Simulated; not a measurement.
# Where V_Ga-H puts its levels in the gap of Ga2O3 (R-3c), part 2 of 2

Wanted: the transition levels of a complex in Ga2O3 (R-3c), from a cell of 80 host atoms with 1 Ga taken out and 1 H put in.

Place-levels on PBEsol runs: charge-transition levels and formation energies with image-charge correction and potential alignment at the atomic sites; PAW set soft_1.

So far: The structure; The runs of each charge state; Levels against the band edges, PBEsol.

## 3. Levels against the band edges, PBEsol (continued)

Levels between the charges placed, in eV above the valence top:

```tsv
	gap (eV)	(+1/0)	(0/−1)	(−1/−2)
PBEsol	2.70	-0.07	0.32	0.72
```

Corrections by state:

```tsv
charge	moment (μB)	image terms and alignment (eV)	band filling (eV)	ε used	over the lowest of its charge, as the program ranks them, band filling apart (eV)
+1	1.0	-0.233	-	principal values (13.08, 13.08, 18.82)	0.000
0	2.0	0.000	-	-	0.000
−1	1.0	0.482	-	principal values (13.08, 13.08, 18.82)	0.000
−2	0.0	1.216	-	principal values (13.08, 13.08, 18.82)	0.000
0	0.0	0.000	-	-	0.135
−2	2.0	1.155	-	principal values (13.08, 13.08, 18.82)	3.654
```

The charged structures listed were also run neutral, and place-levels reads from each pair, by the potential or the spins, how wide the charge is by which they differ; that can be the carrier of either run.

```tsv
charge	rms radius (Å)	spread where it is widest against the cell (Å)	wide from (Å)	reading
+1	3.5	2.10	1.43	wide
−1	4.6	2.97	1.43	wide
−2	4.2	2.73	1.43	wide
```

The neutral runs of these pairs need not share the spin of the lowest neutral state, and very wide values only mean spread over the cell.

From the program's caveats on the states, each cut to its opening words:

- charge +1 (1 μB): it parts from the run at its places by a charge that spreads by about 2.1 Å along one vector (1.4 Å or more is wide), by its potential at epsilon [4.48, 4.48, [...]
- charge +1 (1 μB): its displacements don't fall off away from the defect: farther atoms stand 0.023 Å off the host's places
- charge 0 (2 μB): its displacements don't fall off away from the defect: farther atoms stand 0.016 Å off the host's places
- charge −1 (1 μB): it parts from the run at its places by a charge that spreads by about 3 Å along one vector (1.4 Å or more is wide), by its potential at epsilon [4.48, 4.48, [...]
- charge −2: it parts from the run at its places by a charge that spreads by about 2.7 Å along one vector (1.4 Å or more is wide), by its potential at epsilon [4.48, 4.48, [...]
- charge −2: its displacements don't fall off away from the defect: farther atoms stand 0.024 Å off the host's places
- charge 0: its displacements don't fall off away from the defect: farther atoms stand 0.019 Å off the host's places
- charge −2 (2 μB): it parts from the run at its places by a charge that spreads by about 3.6 Å along one vector (1.4 Å or more is wide), by its potential at epsilon [4.48, 4.48, [...]
- charge −2 (2 μB): its moments are held at its close (magnetization.spin_locking), by a field of 2.022 eV a Bohr magneton, and its energy and levels are of the state that this [...]

The host's formation energy from the elements is -1.922 eV per atom; it sets how far the chemical potentials can move.

Limit set by the element alone; other compounds of these elements are not counted. Chemical potentials from the elements' reference states: Ga 0.00 eV, O -3.20 eV, H 0.00 eV. Formation energy by charge state (Ga-rich; gap 2.70 eV):

```tsv
charge	at valence top (eV)	at conduction bottom (eV)	correction included (eV)
+1	6.52	9.21	-0.23
0	6.44	6.44	0.00
−1	6.76	4.06	0.48
−2	7.48	2.08	1.22
```

Fermi level (eV), lowest formation energy (eV) and a bar from the least value:
```
     0.00       6.44 ##############################
     0.25       6.44 ##############################
     0.49       6.27 #############################
     0.74       6.01 ###########################
     0.98       5.52 ########################
     1.23       5.03 ####################
     1.47       4.53 #################
     1.72       4.04 #############
     1.96       3.55 ##########
     2.21       3.06 #######
     2.45       2.57 ###
     2.70       2.08
```

Limit set by the element alone; other compounds of these elements are not counted. Chemical potentials from the elements' reference states: O 0.00 eV, Ga -4.81 eV, H 0.00 eV. Formation energy by charge state (O-rich; gap 2.70 eV):

```tsv
charge	at valence top (eV)	at conduction bottom (eV)	correction included (eV)
+1	1.71	4.41	-0.23
0	1.64	1.64	0.00
−1	1.96	-0.74	0.48
−2	2.67	-2.73	1.22
```

(Fermi level (eV), lowest formation energy (eV)): (0.00, 1.64), (0.25, 1.64), (0.49, 1.47), (0.74, 1.20), (0.98, 0.71), (1.23, 0.22), (1.47, -0.27), (1.72, -0.76), (1.96, -1.25), (2.21, -1.74), (2.45, -2.23), (2.70, -2.73)

## 4. The same at the relaxations' own k-points

The relaxations' own energies give the levels at their sampling, for comparison.

Input file levels.relax_mesh.yaml:

```yaml
host:
  run: host.relax.run
states: [qm2.relax.run, qm2_M2.relax.run, qm1_M1.relax.run, q0.relax.run, q0_M2.relax.run, qp1_M1.relax.run]
chemical_potentials:
  Ga:
    energy: -3743.205341
    dataset: <sha256 of the dataset>
  H:
    energy: -15.609228
    dataset: "<sha256 of the dataset>"
```

On the command line:

```console
$ dft place-levels levels.relax_mesh.yaml -- --threads 4 --pin off --max-ram 15073MiB
```

What it wrote:

```text
(+1/0) 0.030 eV beneath the valence edge, in the valence band
(0/-1) 0.303 eV above the valence edge, 2.390 eV under the conduction edge
(-1/-2) 0.745 eV above the valence edge, 1.947 eV under the conduction edge
formation energy of charge +1: +6.411 eV with the Fermi level at the valence edge
formation energy of charge 0: +6.381 eV with the Fermi level at the valence edge
formation energy of charge -1: +6.683 eV with the Fermi level at the valence edge
formation energy of charge -2: +7.429 eV with the Fermi level at the valence edge
  edges by pbesol, gap 2.692 eV; the host is sampled to repeats of 10.00 Å
[... the lines on each state left out ...]
```

Elapsed: 0.21 s, on 4 threads of Arm Neoverse V1, shared host.

Levels between neighbouring charges, in eV above the valence top:

```tsv
	gap (eV)	(+1/0)	(0/−1)	(−1/−2)
one point at (¼, ¼, ¼)	2.69	-0.03	0.30	0.75
a 2×2×2 shifted mesh	2.70	-0.07	0.32	0.72
```

Going from one point at (¼, ¼, ¼) to a 2×2×2 shifted mesh moves the levels that carry no band-filling term by up to 0.04 eV and formation energies against the elements by up to 0.10 eV.

## 5. Results

* gap of the host: 2.70 eV (PBEsol)
* level (plus 1/0): 0.07 eV below the valence top
* level (0/minus 1): 0.32 eV above the valence top
* level (minus 1/minus 2): 0.72 eV above the valence top
* lowest of the charges placed, just above the valence top (0.02 eV): 0
* lowest of the charges placed, just below the conduction bottom (0.02 eV): −2
* lowest formation energy at mid-gap of the charges run, Ga-rich: 4.78 eV
* lowest formation energy at mid-gap of the charges run, O-rich: -0.03 eV

In words: Of the charges placed (−2, −1, 0 and +1), the lowest changes at 0.32 eV (0/−1) and 0.72 eV (−1/−2) above the valence top, in a gap of 2.70 eV. (0/−1) and (−1/−2) lie nearer to a band edge than the share of the finite-size correction in them (0.48 and 0.73 eV), and that correction holds for a localised charge alone. (+1/0) lies 0.07 eV from a band edge, less than the doubt on such levels. Charges below −2 were not placed, so these runs say nothing of levels that involve them. States placed: +1 at 1 μB; 0 at 2 μB and 0 μB; −1 at 1 μB; −2 at 0 μB and 2 μB. Other spin states or structures, where not listed, weren't placed. H is taken at its element; compounds, which aren't counted here, bound the chemical potentials and would shift these formation energies. Going from one point at (¼, ¼, ¼) to a 2×2×2 shifted mesh moves the levels that carry no band-filling term by up to 0.04 eV and formation energies against the elements by up to 0.10 eV. What this leaves open: PBEsol makes the gap too small and tends to spread out bound carriers; where a gas molecule sets a chemical potential or the host's formation energy, its binding is uncorrected; force components of up to 0.11 eV/Å remain in a run at the final settings.

[Logs are printed without paths, hosts, clocks, repeated set-up lines and the standing remarks that a program may print on its own settings, such as how far it seeks lower states.]

[Hosts, paths, dates, database ids (printed as entryN), source tags and the programs' standing remarks are cut or masked in the printed files.]

[Where a table of states has a column of steps, it counts the stored structures, which are thinned; the runs took as many ionic steps or more.]

[A defect's name tells the site on which it was built; relaxed atoms can leave that site.]

[For some hosts the program warned that the k-mesh of the response run may be too coarse for force constants and the static dielectric constant; such warnings are not shown here.]
